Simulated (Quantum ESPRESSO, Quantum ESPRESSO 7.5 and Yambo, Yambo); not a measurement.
## HfS2 (P-3m1): G0W0 on several meshes in Yambo

Wanted: mesh dependence of G0W0 for HfS2 (P-3m1).

Main program and level: Quantum ESPRESSO 7.5 and Yambo 5.3.0; PBE and many-body steps on it, plane waves.

## (1) The starting structure

The structure is trigonal, space group P-3m1 (No. 164). The conventional cell has a = 3.640 Å, b = 3.640 Å, c = 6.056 Å, α = 90.00°, β = 90.00°, γ = 120.00°. Nearest to Hf lie 6 S at 2.54 Å. S has 3 Hf at 2.54 Å nearest. Farther neighbours and most contacts between anions are not listed.

As a file:

```cif
data_structure
_symmetry_space_group_name_H-M 'P-3m1'
_symmetry_Int_Tables_number 164
_cell_length_a 3.6397
_cell_length_b 3.6397
_cell_length_c 6.0556
_cell_angle_alpha 90.000
_cell_angle_beta 90.000
_cell_angle_gamma 120.000
_cell_volume 69.47
loop_
_atom_site_label
_atom_site_type_symbol
_atom_site_symmetry_multiplicity
_atom_site_Wyckoff_symbol
_atom_site_fract_x
_atom_site_fract_y
_atom_site_fract_z
_atom_site_occupancy
Hf1 Hf 1 a 0.00000 0.00000 0.00000 1
S1 S 2 d 0.66667 0.33333 0.76395 1
```

The cell and positions are those that the Materials Project relaxed with its own functionals (PBE, PBE+U or r2SCAN), kept fixed. Spin-orbit coupling is left out unless a step names it.

## (2) Empty states on the mesh, 6×6×4 mesh, 301 bands

This step: Quantum ESPRESSO 7.5; DFT, PBE, plane waves, norm-conserving pseudopotentials.

The sums over transitions need many empty states on a uniform mesh; this step solves for them.

pw.in

```
&control
  calculation = 'nscf'
  prefix = 'x'
  outdir = 'o'
  pseudo_dir = 'pseudo'
/
&system
  ibrav = 0
  nat = 3
  ntyp = 2
  ecutwfc = 50.0
  nbnd = 301
  force_symmorphic = .true.
/
&electrons
  conv_thr = 1e-9
  electron_maxstep = 80
  diago_full_acc = .true.
  diago_thr_init = 5e-6
/
ATOMIC_SPECIES
  Hf 178.49 Hf.upf
  S 32.06 S.upf
CELL_PARAMETERS angstrom
  3.6396641800 0.0000000000 0.0000000000
  -1.8198320900 3.1520416411 0.0000000000
  0.0000000000 0.0000000000 6.0555624700
ATOMIC_POSITIONS crystal
  Hf 0.0000000000 0.0000000000 0.0000000000
  S 0.6666666667 0.3333333333 0.7639520500
  S 0.3333333333 0.6666666667 0.2360479500
K_POINTS automatic
  6 6 4 0 0 0
```

Command:

```bash
OMP_NUM_THREADS=1 mpirun -n 4 pw.x -nk 4 -in pw.in > pw.out
```

What it wrote:

```text
Program PWSCF v.7.5 starts

     This program is part of the open-source Quantum ESPRESSO suite
     for quantum simulation of materials; please cite
         "P. Giannozzi et al., J. Phys.:Condens. Matter 21 395502 (2009);
         "P. Giannozzi et al., J. Phys.:Condens. Matter 29 465901 (2017);
         "P. Giannozzi et al., J. Chem. Phys. 152 154105 (2020);
     in publications or presentations arising from this work. More details at

     Atomic positions and unit cell read from directory:
     o/x.save/

     Message from routine setup:
[...]
53.8029  53.9183  53.9183  54.6198  54.6198  54.8038  55.2648  56.1908
     [... 26 further rows ...]
   140.3787 140.3787 140.9288 140.9288 141.0479 141.0479 142.0399 142.3335
   142.3335 143.3650 144.3700 145.5479 145.5479

          k = 0.0000 0.1925 0.0000 (  2783 PWs)   bands (ev):

     [... further k-points ...]

     highest occupied, lowest unoccupied level (ev):     6.6814    7.9204

     XML data file, pseudopotentials, collected wavefunctions

=------------------------------------------------------------------------------=
   JOB DONE.
=------------------------------------------------------------------------------=
```

Elapsed: 63 s, on 4 MPI ranks of Arm Neoverse V2, shared host; peak memory 0.52 GiB; 4.2 min of CPU time.

Numbers from this step:

```
gap                                                           : 1.239 eV
k of the valence top                                          : 0, 0, 0
k of the conduction bottom                                    : 0, -0.5, -0.5
least direct gap                                              : 1.999 eV
k points computed                                             : 24
lowest point of the top converged band, above the valence top : 138.2360 eV
```

On this mesh the gap is 1.239 eV.

The density comes from a self-consistent run that is not shown.

## (3) Conversion and set-up

This step: Yambo 5.3.0; conversion and set-up on PBE, plane waves, norm-conserving pseudopotentials.

The states are converted to the many-body program's format and the q mesh is built.

Command:

```bash
(cd o/x.save; p2y > p2y.log; mv SAVE ../..); yambo > setup.log
```

What it wrote:

```text
 Yambo, version 5.3.0

 [02] CORE Variables Setup
 =========================

  [02.01] Unit cells
  ==================

  Cell kind             :  HCP
  Atoms in the cell     :  Hf  S
  number of Hf atoms    :  1
  number of S  atoms    :  2

  List of atomic masses
  Mass of Hf    :  178.4900
  Mass of S     :  32.06000

  List of atomic coordinates    : [cc]
  Hf1       :  0.000000  0.000000  0.000000  order 1
  S1       :  3.438984  1.985498  8.742174  order 2
  S2       : -0.34390E-09   3.9710       2.7012      order 3

[...]
Q [ 1]         [rlu]:  0.000000  0.000000  0.000000
 Q [ 2]         [rlu]:  0.000000  0.000000  0.250000
 Q [ 3]         [rlu]:  0.000000  0.000000 -0.500000
[...]
Q [ 8]         [rlu]: -0.47318E-17  0.33333      0.25000
 Q [ 9]         [rlu]: -0.47318E-17  0.33333     -0.50000
 Q [10]         [rlu]:  0.70977E-17 -0.50000       0.0000
     [... 12 further rows ...]
 Q [23]         [rlu]: -0.47318E-17  0.33333     -0.25000
 Q [24]         [rlu]: -0.166667  0.500000 -0.250000

  [03.01] X indexes
  =================

   [03.01.01] Sigma indexes
   ========================

 [06] Game Over & Game summary
```

## (4) 6×6×4

G0W0 replaces the xc potential by the self-energy, built once from these orbitals. Only a window of levels is corrected, while the sums run over the empty bands that the input names.

This step: G0W0 on PBE, plane waves, norm-conserving pseudopotentials.

gw2.in

```
HF_and_locXC
gw0
dyson
ppa
em1d
rim_cut
RandQpts= 1000000
RandGvec= 1 RL
EXXRLvcs= 50 Ry
VXCRLvcs= 200 Ry
Chimod= "HARTREE"
% BndsRnXp
 1 | 130 |
%
NGsBlkXp= 10 Ry
% LongDrXp
 1 | 1 | 1 |
%
% GbndRnge
 1 | 130 |
%
DysSolver= "n"
ExtendOut
PPAPntXp= 27.21138 eV
% QPkrange
 1 | 1 | 11 | 14 |
 12 | 12 | 11 | 14 |
 4 | 4 | 11 | 14 |
%
```

Command:

```bash
OMP_NUM_THREADS=1 mpirun -n 4 yambo -F gw2.in -J gw2 -C gw2 > gw2.log
```

What it wrote:

```text
 Yambo, version 5.3.0

 [02] CORE Variables Setup
 =========================

  [... cell, symmetries and grids as in the set-up ...]

  [02.05] Energies & Occupations
  ==============================

  [X] === General ===
  [X] Electronic Temperature                        :  0.000000  0.000000 [eV K]
  [X] Bosonic    Temperature                        :  0.000000  0.000000 [eV K]
  [X] Finite Temperature mode                       : no
  [X] El. density                                   :  0.34546E+24 [cm-3]
  [X] Fermi Level                                   :  6.681396 [eV]

  [X] === Gaps and Widths ===
  [X] Conduction Band Min                           :  1.239024 [eV]
  [X] Valence Band Max                              :  0.000000 [eV]
  [X] Filled Bands                                  :  12
  [X] Empty Bands                                   :   13  301
  [X] Direct Gap                                    :  1.999209 [eV]
  [X] Direct Gap localized at k                     :   4
  [X] Indirect Gap                                  :  1.239024 [eV]
  [X] Indirect Gap between kpts                     :   1  12
  [X] Last valence band width                       :  1.771871 [eV]
  [X] 1st conduction band width                     :  1.603841 [eV]

 [03] Transferred momenta grid and indexing
 ==========================================

 IBZ Q-points                                      :  24
 BZ  Q-points                                      :  144

 K/Q-points units:
 rlu = crystal or reduced units; cc = cartesian coordinates; iku = interal k-units

 Q [ 1]         [rlu]:  0.000000  0.000000  0.000000
 Q [ 2]         [rlu]:  0.000000  0.000000  0.250000
 Q [ 3]         [rlu]:  0.000000  0.000000 -0.500000
 Q [ 4]         [rlu]: -0.23659E-17  0.16667       0.0000
 Q [ 5]         [rlu]: -0.23659E-17  0.16667      0.25000
 Q [ 6]         [rlu]: -0.23659E-17  0.16667     -0.50000
 Q [ 7]         [rlu]: -0.47318E-17  0.33333       0.0000
 Q [ 8]         [rlu]: -0.47318E-17  0.33333      0.25000
 Q [ 9]         [rlu]: -0.47318E-17  0.33333     -0.50000
 Q [10]         [rlu]:  0.70977E-17 -0.50000       0.0000
     [... 12 further rows ...]
 Q [23]         [rlu]: -0.47318E-17  0.33333     -0.25000
 Q [24]         [rlu]: -0.166667  0.500000 -0.250000

 [04] Coloumb potential Random Integration (RIM)
 ===============================================

  [04.01] RIM initialization
  ==========================

  * Diagonal components only detected *

  8 x (sBL volume)        :  0.029394 [a.u.]
  sBZ random points       :  1000000
  Points outside the sBZ  :   7980387
  RL volume               :  0.529097 [a.u.]
  Integrated volume       :  0.530397 [a.u.]

  [04.02] RIM integrals
  =====================

  Gamma point sphere radius             :  0.055981 [a.u.]
  Points outside the sphere             :   800098
  [Int_sBZ(q=0) 1/q^2]*(Vol_sBZ)^(-1/3) =:  7.691902
                                 should be <:  7.795600

  Summary of Coulomb integrals for non-metallic bands |Q|[au] RIM/Bare

  Q [1] 0.100000E-4 0.986698 * Q [2] 0.137267 0.984519
  Q [4] 0.175808 1.089087 * Q [22] 0.223048 1.047053
  Q [5] 0.223048 1.047826 * Q [3] 0.274534 1.004025
  Q [13] 0.304508 1.031884 * Q [6] 0.326002 1.012738
  Q [14] 0.334017 1.024492 * Q [7] 0.351615 1.024284
  Q [23] 0.377459 1.019596 * Q [8] 0.377459 1.019893
[...]
Q [18] 0.540118 1.009632 * Q [11] 0.544993 1.011497
  Q [12] 0.594596 1.008929 * Q [19] 0.609016 1.009669
  Q [20] 0.624293 1.009117 * Q [21] 0.668034 1.007523

 [WARNING] [Xp] User bands 1-130 break level degeneracy

 [05] Dipoles
 ============

  [05.01] Setup: observables and procedures
  =========================================

  [WARNING] [x,Vnl] slows the Dipoles computation. To neglect it rename the ns.kb_pp file

 [06] Dynamic Dielectric Matrix (PPA)
 ====================================

 [WR./gw2//ndb.pp]---------------------------------------------------------------
  Brillouin Zone Q/K grids (IBZ/BZ)                :   24  144   24  144
  RL vectors                                       :   3683 [WF]
  Coulomb cutoff potential                         : none
  Electronic Temperature                           :  0.000000 [K]
  Bosonic    Temperature                           :  0.000000 [K]
  PPA    diel. fun.  energies                      : Perdew, Burke & Ernzerhof(X)+Perdew, Burke & Ernzerhof(C)
  wavefunctions                                    : Perdew, Burke & Ernzerhof(X)+Perdew, Burke & Ernzerhof(C)
  Global Gauge                                     : length
  X matrix size                                    :  251
  X band range                                     :    1  130
  X e/h energy range                               : -1.000000 -1.000000 [eV]
  X Time ordering                                  : R
  X Hxc Kernel                                     : HARTREE
  X Drude frequency                                :  0.000000  0.000000
  X poles                                          :  100.0000 [o/o]
  RL vectors in the sum                            :   3683
  [r,Vnl] included                                 : yes
  Field direction                                  :  0.577350E-5  0.577350E-5  0.577350E-5
  BZ energy Double Grid                            : no
  BZ energy DbGd points                            : 0
  BZ Q point size factor                           : -1.000000
  X Optical Averaged directions                    : none

 [07] Local Exchange-Correlation + Non-Local Fock
 ================================================

 [VXC] Plane waves :  22371
 [EXS] Plane waves :  2815

 QP @ state[ 1 ] K range:  1  1
 QP @ state[ 1 ] b range:  11  14
 QP @ state[ 2 ] K range:   4   4
 QP @ state[ 2 ] b range:  11  14
 QP @ state[ 3 ] K range:  12  12
 QP @ state[ 3 ] b range:  11  14

 [xc] Functional : Perdew, Burke & Ernzerhof(X)+Perdew, Burke & Ernzerhof(C)
 [xc] LIBXC used to calculate xc functional
  PP Number of Atomic Species                      :  2
  NLCC RL compoments                               :  22371
  PP Number of Atomic Species                      :  2
  NLCC RL compoments                               :  22371

 [xc] E_xc :  -10.53339 [Ha]
      E_xc :  -21.06678 [Ry]

  Local XC kind (lXC) : Perdew, Burke & Ernzerhof(X)+Perdew, Burke & Ernzerhof(C)
  Non-Local XC kind (nlXC) : Hartree-Fock

  Corrections @ K [1] :  [eV]
 <11|nlXC|11> = -16.03781  0.29651E-18 <11|lXC|11> = -13.66136 -0.37763E-15
 <12|nlXC|12> = -16.03778  0.61287E-17 <12|lXC|12> = -13.66136  0.20035E-21
 <13|nlXC|13> = -7.977599  0.20384E-19 <13|lXC|13> = -13.36044 -0.37763E-15
 <14|nlXC|14> = -7.977878  0.14282E-17 <14|lXC|14> = -13.36044  0.69597E-21

  Corrections @ K [4] :  [eV]
 <11|nlXC|11> = -15.69731 -0.13020E-16 <11|lXC|11> = -13.37955  0.18882E-15
 <12|nlXC|12> = -15.95559  0.42192E-17 <12|lXC|12> = -13.40658  0.22117E-21
[...]
Corrections @ K [12] :  [eV]
[...]
<12|nlXC|12> = -16.03250  0.26928E-17 <12|lXC|12> = -13.10518  0.37763E-15
 <13|nlXC|13> = -7.825391 -0.19987E-18 <13|lXC|13> = -12.31000  0.18882E-15
 <14|nlXC|14> = -7.973593  0.29950E-18 <14|lXC|14> = -14.60574  0.94407E-16

 [08] Dyson equation: Newton solver
 ==================================

  [08.01] G0W0 (W PPA)
  ====================

  [  GW  ] Bands range     :    1  130
  [GW/PPA] G damping       :  0.100000 [eV]

  QP @ state[ 1 ] K range:  1  1
  QP @ state[ 1 ] b range:  11  14
  QP @ state[ 2 ] K range:   4   4
  QP @ state[ 2 ] b range:  11  14
  QP @ state[ 3 ] K range:  12  12
  QP @ state[ 3 ] b range:  11  14

   Sc/G bands                                       :    1  130
   Sc/G damping                                     :  0.100000 ev
   Sc bands terminator                              : no
   Sx RL components                                 :  2815

   QP @ state[ 1 ] K range                          :  1  1
   QP @ state[ 1 ] b range                          :  11  14
   QP @ state[ 2 ] K range                          :   4   4
   QP @ state[ 2 ] b range                          :  11  14
   QP @ state[ 3 ] K range                          :  12  12
   QP @ state[ 3 ] b range                          :  11  14
   GF energies kind                                 : Perdew, Burke & Ernzerhof(X)+Perdew, Burke & Ernzerhof(C)
   GF WF`s kind                                     : Perdew, Burke & Ernzerhof(X)+Perdew, Burke & Ernzerhof(C)
   Xs energies kind                                 : Perdew, Burke & Ernzerhof(X)+Perdew, Burke & Ernzerhof(C)
   Xs WF`s kind                                     : Perdew, Burke & Ernzerhof(X)+Perdew, Burke & Ernzerhof(C)

 [11] Game Over & Game summary
```

Numbers from this step:

```yaml
g0w0_gap_on_the_points_computed: 2.389 eV
starting_gap_on_the_mesh: 1.239 eV
k_of_the_valence_top: 0, 0, 0
k_of_the_conduction_bottom: 0, -0.5, -0.5
least_direct_g0w0_gap_on_the_computed_points: 3.290 eV
z_at_the_valence_top: 0.7814
z_at_the_conduction_bottom: 0.8005
```

The gap on the mesh goes from 1.24 eV to 2.39 eV, a correction of +1.15 eV.

## (5) Empty states on the mesh, 3×3×2 mesh, 130 bands

This step: Quantum ESPRESSO 7.5; DFT, PBE, plane waves, norm-conserving pseudopotentials.

Edit pw.in of step 2 so:

```diff
@@ -11,3 +11,3 @@
   ecutwfc = 50.0
-  nbnd = 301
+  nbnd = 130
   force_symmorphic = .true.
@@ -32,2 +32,2 @@
 K_POINTS automatic
-  6 6 4 0 0 0
+  3 3 2 0 0 0
```

Command:

```bash
OMP_NUM_THREADS=1 mpirun -n 4 pw.x -nk 4 -in pw.in > pw.out
```

What it wrote:

```text
[banner, memory and clock lines left out]
Program PWSCF v.7.5 starts

     Atomic positions and unit cell read from directory:
     o/x.save/

     Message from routine setup:
     using ibrav=0 with symmetry is DISCOURAGED, use correct ibrav instead

     G-vector sticks info

     bravais-lattice index     =            0
     lattice parameter (alat)  =       6.8780  a.u.
     unit-cell volume          =     468.8181 (a.u.)^3
     number of atoms/cell      =            3
     number of atomic types    =            2
     number of electrons       =        24.00
[...]
k = 0.0000 0.0000-0.3005 (  2822 PWs)   bands (ev):

[...]
[... 5 further rows ...]
[...]
81.2597  82.5556

          k = 0.0000 0.3849 0.0000 (  2808 PWs)   bands (ev):

[...]
51.7040  52.2511  52.9386  53.3748  54.2222  54.5988  55.4181  56.5541
     [... 5 further rows ...]
    76.4360  76.7523  76.8732  77.4415  77.6760  78.8556  78.9588  79.4829
    80.4123  81.0673

          k = 0.0000 0.3849-0.3005 (  2804 PWs)   bands (ev):

     [... further k-points ...]

     highest occupied, lowest unoccupied level (ev):     6.6814    8.1188

     XML data file, pseudopotentials, collected wavefunctions
```

Wall time 5.9 s (4 MPI ranks); peak memory 0.32 GiB; 23 s of CPU time.

This step gave:

```yaml
gap: 1.437 eV
k_of_the_valence_top: 0, 0, 0
k_of_the_conduction_bottom: 0, 0.3333, -0.5
least_direct_gap: 2.080 eV
k_points_computed: 6
lowest_point_of_the_top_converged_band_above_the_valence_top: 73.1898 eV
```

On this mesh the gap is 1.437 eV.

[end of part 1 of 2]

[Paths, hosts, dates, memory and timing lines, banners, echoed tables and standing remarks are left out of the program output.]

[Logs are printed without paths, hosts, clocks, repeated set-up lines and the standing remarks that a program may print on its own settings, such as how far it seeks lower states.]

[Runs of the session that timed out or met a known fault of the program may be left out.]

[Hosts, paths, dates, database ids (printed as entryN), source tags and the programs' standing remarks are cut or masked in the printed files.]
